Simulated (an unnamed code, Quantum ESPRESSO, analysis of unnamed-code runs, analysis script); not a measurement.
**N_Al in AlN (P6_3mc): levels and formation energies (Quantum ESPRESSO)**

At which Fermi levels does N_Al in AlN (P6_3mc) change its charge? Model: a cell of 72 host atoms with 1 Al taken out and 1 N put in.

Calculated with Quantum ESPRESSO 7.5; Quantum ESPRESSO plane-wave DFT, PBEsol, GBRV 1.5 PBEsol potentials.

**1. The starting structure**

The cell holds 72 atoms: 35 Al and 37 N. Cell: a = 9.345 Å, b = 9.345 Å, c = 9.978 Å, α = 90.0°, β = 90.0°, γ = 120.0°. It derives from AlN (space group P6_3mc). Nearest the centre at fractional (0.444, 0.556, 0.500): N34 at 0.00 Å, N11 at 1.89 Å, N43 at 1.89 Å, N35 at 1.89 Å, N40 at 1.90 Å, Al9 at 3.08 Å, Al13 at 3.08 Å, Al41 at 3.08 Å.

Coordinates:

```
CELL_PARAMETERS angstrom
9.34497 0.00000 0.00000
-4.67248 8.09298 0.00000
0.00000 0.00000 9.97783
ATOMIC_POSITIONS crystal
Al 0.22222 0.11111 0.24956
Al 0.11111 0.22222 0.49956
N 0.22222 0.11111 0.44044
N 0.11111 0.22222 0.19044
Al 0.22222 0.11111 0.74956
Al 0.11111 0.22222 0.99956
N 0.22222 0.11111 0.94044
N 0.11111 0.22222 0.69044
Al 0.22222 0.44444 0.24956
Al 0.11111 0.55556 0.49956
N 0.22222 0.44444 0.44044
N 0.11111 0.55556 0.19044
Al 0.22222 0.44444 0.74956
Al 0.11111 0.55556 0.99956
N 0.22222 0.44444 0.94044
N 0.11111 0.55556 0.69044
Al 0.22222 0.77778 0.24956
Al 0.11111 0.88889 0.49956
N 0.22222 0.77778 0.44044
N 0.11111 0.88889 0.19044
Al 0.22222 0.77778 0.74956
Al 0.11111 0.88889 0.99956
N 0.22222 0.77778 0.94044
N 0.11111 0.88889 0.69044
Al 0.55556 0.11111 0.24956
Al 0.44444 0.22222 0.49956
N 0.55556 0.11111 0.44044
N 0.44444 0.22222 0.19044
Al 0.55556 0.11111 0.74956
Al 0.44444 0.22222 0.99956
N 0.55556 0.11111 0.94044
N 0.44444 0.22222 0.69044
Al 0.55556 0.44444 0.24956
N 0.44444 0.55556 0.49956
N 0.55556 0.44444 0.44044
N 0.44444 0.55556 0.19044
Al 0.55556 0.44444 0.74956
Al 0.44444 0.55556 0.99956
N 0.55556 0.44444 0.94044
N 0.44444 0.55556 0.69044
Al 0.55556 0.77778 0.24956
Al 0.44444 0.88889 0.49956
N 0.55556 0.77778 0.44044
N 0.44444 0.88889 0.19044
Al 0.55556 0.77778 0.74956
Al 0.44444 0.88889 0.99956
N 0.55556 0.77778 0.94044
N 0.44444 0.88889 0.69044
Al 0.88889 0.11111 0.24956
Al 0.77778 0.22222 0.49956
N 0.88889 0.11111 0.44044
N 0.77778 0.22222 0.19044
Al 0.88889 0.11111 0.74956
Al 0.77778 0.22222 0.99956
N 0.88889 0.11111 0.94044
N 0.77778 0.22222 0.69044
Al 0.88889 0.44444 0.24956
Al 0.77778 0.55556 0.49956
N 0.88889 0.44444 0.44044
N 0.77778 0.55556 0.19044
Al 0.88889 0.44444 0.74956
Al 0.77778 0.55556 0.99956
N 0.88889 0.44444 0.94044
N 0.77778 0.55556 0.69044
Al 0.88889 0.77778 0.24956
Al 0.77778 0.88889 0.49956
N 0.88889 0.77778 0.44044
N 0.77778 0.88889 0.19044
Al 0.88889 0.77778 0.74956
Al 0.77778 0.88889 0.99956
N 0.88889 0.77778 0.94044
N 0.77778 0.88889 0.69044
```

The host's dielectric constants go in as inputs: (4.51, 4.51, 4.73) along x, y and z for the electrons alone, (8.19, 8.19, 9.69) along x, y and z with the ions, from a response run on this crystal (DFPT, PBEsol, ph.x of Quantum ESPRESSO) at that run's own cell.

The cell's shortest repeat is 9.3 Å.

**2. Quantum ESPRESSO: the charge states**

Each charge needs its own total energy at its own relaxed structure. Quantum ESPRESSO starts from the structures that the unnamed code relaxed in the same cell. A uniform background keeps charged cells neutral.

Method: Quantum ESPRESSO plane-wave DFT, PBEsol, GBRV 1.5 PBEsol potentials. One state in full; the table below says how the others differ.

pw.in reads:

```
&CONTROL
  calculation = 'relax'
  prefix = 'pwscf'
  outdir = './tmp'
  pseudo_dir = './pseudo'
  tprnfor = .true.
  disk_io = 'low'
  nstep = 70
  forc_conv_thr = 0.00078
  etot_conv_thr = 0.0001
/
&SYSTEM
  ibrav = 0
  nat = 72
  ntyp = 2
  ecutwfc = 40
  ecutrho = 324
  nbnd = 150
  occupations = 'fixed'
  tot_charge = -2
  nosym = .true.
/
&ELECTRONS
  conv_thr = 7d-08
  electron_maxstep = 100
  mixing_beta = 0.5
/
&IONS
  ion_dynamics = 'bfgs'
/
ATOMIC_SPECIES
Al    26.9815 al_pbesol_v1.uspp.F.UPF
N     14.0070 n_pbesol_v1.2.uspp.F.UPF
CELL_PARAMETERS angstrom
   9.3449669604   -0.0000000009    0.0000000000
  -4.6724836302    8.0929788684    0.0000000000
   0.0000000000    0.0000000000    9.9778324024
ATOMIC_POSITIONS crystal
Al     0.2253441019    0.1134302178    0.2508815220
Al     0.1027373150    0.2124941767    0.5063335703
[... 6 atom lines left out ...]
Al     0.2409344784    0.4542026269    0.2492992157
[... 1 atom line left out ...]
N      0.1824371903    0.4270558647    0.4365813342
[... 21 atom lines left out ...]
Al     0.5562079127    0.4479144975    0.2482255673
N      0.3548267576    0.5086954158    0.4340739966
N      0.5657255904    0.4311283400    0.4305719876
[... 1 atom line left out ...]
Al     0.5560240828    0.4450625945    0.7486521286
[... 2 atom lines left out ...]
N      0.4453029384    0.5559584947    0.7313153602
Al     0.5561314242    0.7748461814    0.2472329161
[... 1 atom line left out ...]
N      0.5626738232    0.7967849197    0.4310352265
[... 1 atom line left out ...]
Al     0.5558726470    0.7778553308    0.7492547848
[... 12 atom lines left out ...]
Al     0.7714138244    0.5539698567    0.4988810215
[... 7 atom lines left out ...]
Al     0.7704834804    0.8820489244    0.4990025052
[... 5 atom lines left out ...]
N      0.7794496637    0.8896796720    0.6904966019
K_POINTS crystal
1
0.25 0.25 0.25 1.0
```

pp_potential.in reads:

```
&INPUTPP
  prefix = 'pwscf'
  outdir = './tmp'
  filplot = 'potential.dat'
  plot_num = 11
/
&PLOT
  nfile = 1
  filepp(1) = 'potential.dat'
  iflag = 3
  output_format = 6
  fileout = 'potential.cube'
/
```

The run is started by

```sh
> OMP_NUM_THREADS=1 mpirun -n 4 pw.x -in pw.in > pw.out
> OMP_NUM_THREADS=1 mpirun -n 4 pp.x -in pp_potential.in > pp_potential.out
```

What it wrote:

```text
[shortened: banners, details of potentials and solvers, and blank lines are left out]
     one sub-group per band group will be used
     scalapack distributed-memory algorithm (size of sub-group:  2*  2 procs)
     bravais-lattice index     =            0
     lattice parameter (alat)  =      17.6594  a.u.
     unit-cell volume          =    5092.3586 (a.u.)^3
     number of atoms/cell      =           72
     number of atomic types    =            2
     number of electrons       =       292.00
     number of Kohn-Sham states=          150
     kinetic-energy cutoff     =      40.0000  Ry
     charge density cutoff     =     324.0000  Ry
     scf convergence threshold =      7.0E-08
     mixing beta               =       0.5000
     number of iterations used =            8  plain     mixing
     energy convergence thresh.=      1.0E-04
     force convergence thresh. =      7.8E-04
     Exchange-correlation= SLA  PW   PSX  PSC
                           (   1   4  10   8   0   0   0)
     nstep                     =           70
     crystal axes: (cart. coord. in units of alat)
               a(1) = (   1.000000  -0.000000   0.000000 )
               a(2) = (  -0.500000   0.866025   0.000000 )
               a(3) = (   0.000000   0.000000   1.067723 )
     PseudoPot. # 1 for Al read from file:
     al_pbesol_v1.uspp.F.UPF
     Pseudo is Ultrasoft + core correction, Zval =  3.0
[...]
PseudoPot. # 2 for N  read from file:
     n_pbesol_v1.2.uspp.F.UPF
     Pseudo is Ultrasoft + core correction, Zval =  5.0
     atomic species   valence    mass     pseudopotential
     Al                3.00    26.98150     Al( 1.00)
[...]
k = 0.2500 0.4330 0.2341 ( 21770 PWs)   bands (ev):
   -10.7910  -8.0917  -7.8182  -7.6854  -7.5734  -7.3818  -7.1313  -6.9334
[...]
highest occupied, lowest unoccupied level (ev):     9.1919    9.5363
!    total energy              =    -982.40169802 Ry
     estimated scf accuracy    <       0.00000001 Ry
[...]
convergence has been achieved in  14 iterations
     Forces acting on atoms (cartesian axes, Ry/au):
     atom    1 type  1   force =     0.00019619   -0.00020001    0.00037803
[...]
Total force =     0.009217     Total SCF correction =     0.000183
[...]
number of scf cycles    =   1
     number of bfgs steps    =   0
     energy             new  =    -982.4016980180 Ry
     new trust radius        =       0.0064490882 bohr
[...]
ATOMIC_POSITIONS (crystal)
Al               0.2253486728        0.1134171399        0.2509015707
[...]
Self-consistent Calculation
[...]
k = 0.2500 0.4330 0.2341 ( 21770 PWs)   bands (ev):
   -10.6719  -8.0915  -7.8185  -7.6849  -7.5724  -7.3820  -7.1301  -6.9338
[...]
highest occupied, lowest unoccupied level (ev):     9.1833    9.5491
!    total energy              =    -982.40177270 Ry
[...]
convergence has been achieved in   8 iterations
     Forces acting on atoms (cartesian axes, Ry/au):
     atom    1 type  1   force =    -0.00001624   -0.00004457   -0.00013641
[...]
Total force =     0.001461     Total SCF correction =     0.000025
[...]
bfgs converged in   6 scf cycles and   5 bfgs steps
[...]
End of BFGS Geometry Optimization
     Final energy             =    -982.4017726955 Ry
[...]
ATOMIC_POSITIONS (crystal)
Al               0.2253420035        0.1134074123        0.2509620808
[...]
JOB DONE.
```

It took 4.4 min on 4 MPI ranks of Intel Xeon Platinum 8259CL at 2.50GHz (Skylake/Cascade Lake), shared host; peak memory 1.8 GiB.

The runs, on 4 MPI ranks of Intel Xeon Platinum 8259CL at 2.50GHz (Skylake/Cascade Lake), shared host:

| charge | moment held (μB) | k-points | occupations | outcome | force calls | largest force component (eV/Å) | time |
| --- | --- | --- | --- | --- | --- | --- | --- |
| −2 | no spin | one point at (¼, ¼, ¼) | fixed | converged | 6 | 0.012 | 4.4 min |
| 0 | no spin | one point at (¼, ¼, ¼) | fixed | converged | 6 | 0.017 | 4.8 min |
| −1 | 1 | one point at (¼, ¼, ¼) | fixed | converged | 8 | 0.016 | 10 min |

**3. Corrections and levels**

A charged cell interacts with its periodic copies and the background. The energy of a point charge, screened by the host's static dielectric constant, removes the leading part. The potential at far atoms (Gaussian weight of 0.7 Å), less the host's and less the model's, gives a shift, which enters times the charge.

The host is the defect-free supercell at the same k-points; band edges come from the unit cell, dense mesh. Chemical potentials: Al (fcc) and N (N2 molecule), in the same program.

Quantum ESPRESSO, by state, in eV:

```csv
charge,moment (μB),"energy over the host, electrons at the valence top",point-charge term,shift at far sites,its spread,correction
−2,0,-168.401,1.044,-0.079,0.092,1.202
0,0,-172.800,0.000,-0.210,0.151,0.000
−1,1,-171.171,0.261,-0.105,0.078,0.366
```

Potentials at atomic sites for charge −2, some of the atoms:

```csv
atom,"distance from the model charge, at the starting site (Å)",potential less the host's (eV),point-charge model (eV)
N43,2.067,1.295,0.577
Al66,3.049,-0.019,0.120
Al41,3.080,0.204,0.140
Al10,3.211,-0.503,0.079
N48,3.657,-0.230,-0.019
N16,3.678,-0.416,-0.023
Al69,4.376,-0.346,-0.128
N28,4.403,-0.108,-0.130
N59,4.773,-0.257,-0.093
Al57,5.325,-0.203,-0.170
Al53,5.379,-0.392,-0.173
N23,5.694,-0.329,-0.223
Al30,5.873,-0.240,-0.208
N20,6.197,-0.301,-0.218
Al22,7.328,-0.400,-0.260
```

Levels between the charges obtained, the lowest state of each, in eV from the valence top:

```
  level  corrected  uncorrected
 (0/−1)      1.995        1.629
(−1/−2)      3.606        2.770
```

Limit set by the element alone; other compounds of these elements are not counted. Chemical potentials from the elements' reference states: Al 0.00 eV, N -2.98 eV. Formation energies (Al-rich), with the Fermi level at the valence top and at the conduction bottom (gap 4.08 eV):

```
charge  at valence top (eV)  at conduction bottom (eV)  correction included (eV)
     0                12.81                      12.81                      0.00
    −1                14.80                      10.73                      0.37
    −2                18.41                      10.26                      1.20
```

```
Fermi level (eV)  lowest formation energy (eV)
            0.00                         12.81
            0.37                         12.81
            0.74                         12.81
            1.11                         12.81
            1.48                         12.81
            1.85                         12.81
            2.22                         12.58
            2.59                         12.21
            2.96                         11.84
            3.33                         11.47
            3.71                         11.00
            4.08                         10.26
```

Limit set by the element alone; other compounds of these elements are not counted. Chemical potentials from the elements' reference states: N 0.00 eV, Al -2.98 eV. Formation energies (N-rich), with the Fermi level at the valence top and at the conduction bottom (gap 4.08 eV):

| charge | at valence top (eV) | at conduction bottom (eV) | correction included (eV) |
| --- | --- | --- | --- |
| 0 | 6.84 | 6.84 | 0.00 |
| −1 | 8.83 | 4.76 | 0.37 |
| −2 | 12.44 | 4.29 | 1.20 |

```
Fermi level (eV)  lowest formation energy (eV)
            0.00                          6.84
            0.37                          6.84
            0.74                          6.84
            1.11                          6.84
            1.48                          6.84
            1.85                          6.84
            2.22                          6.61
            2.59                          6.24
            2.96                          5.87
            3.33                          5.50
            3.71                          5.03
            4.08                          4.29
```

**4. Summary of results**

| Property | Result |
| --- | --- |
| gap of the host | 4.08 eV |
| level (0/minus 1) | 2.00 eV above the valence top |
| level (minus 1/minus 2) | 3.61 eV above the valence top |
| formation energy at charge 0, Fermi level at the valence top, the exchanged atoms from their elements | 9.82 eV |
| formation energy at charge minus 1, Fermi level at the valence top, the exchanged atoms from their elements | 11.82 eV |
| formation energy at charge minus 2, Fermi level at the valence top, the exchanged atoms from their elements | 15.42 eV |

With Quantum ESPRESSO, N_Al has (0/−1) at 2.00 and (−1/−2) at 3.61 eV above the valence top, in a gap of 4.08 eV (charges −2 to 0 were run). The largest correction, 1.202 eV at charge −2, is 1.044 eV from the point charge and 0.159 eV from the shift. At this k-point the host supercell misses the unit cell's energy on a dense mesh by 0.016 eV an atom, so the levels may move on a mesh. The largest move off an ideal site is 0.7 Å at charge −1 and 1.1 Å at 0; each charge was relaxed from one start, so a lower structure may have been missed. At charge 0, the highest that was run, a filled one-electron level stands about 0.7 eV above the valence top, so further levels may lie in the gap at charges that weren't run. At charge −2, the lowest that was run, an empty one-electron level stands about 2.8 eV above the valence top, so further levels may lie in the gap at charges that weren't run. N34 ends 0.7 to 1.1 Å off the site that it was put on. The potential shift scatters over the far sites; times the charge that is up to 0.18 eV, a measure of how far the corrections hold. The elemental reference is the N2 molecule, taken at 0 K, with no correction of the binding and no zero-point energy. What this leaves open: one k-point off the zone centre stands for the whole zone; the host was not tested for a distortion of lower energy; PBEsol makes the gap too small and tends to spread out bound carriers.

[Logs are printed without paths, hosts, clocks, repeated set-up lines and the standing remarks that a program may print on its own settings, such as how far it seeks lower states.]

[Hosts, paths, dates, database ids (printed as entryN), source tags and the programs' standing remarks are cut or masked in the printed files.]

[Where a table of states has a column of steps, it counts the stored structures, which are thinned; the runs took as many ionic steps or more.]

[For some hosts the program warned that the k-mesh of the response run may be too coarse for force constants and the static dielectric constant; such warnings are not shown here.]
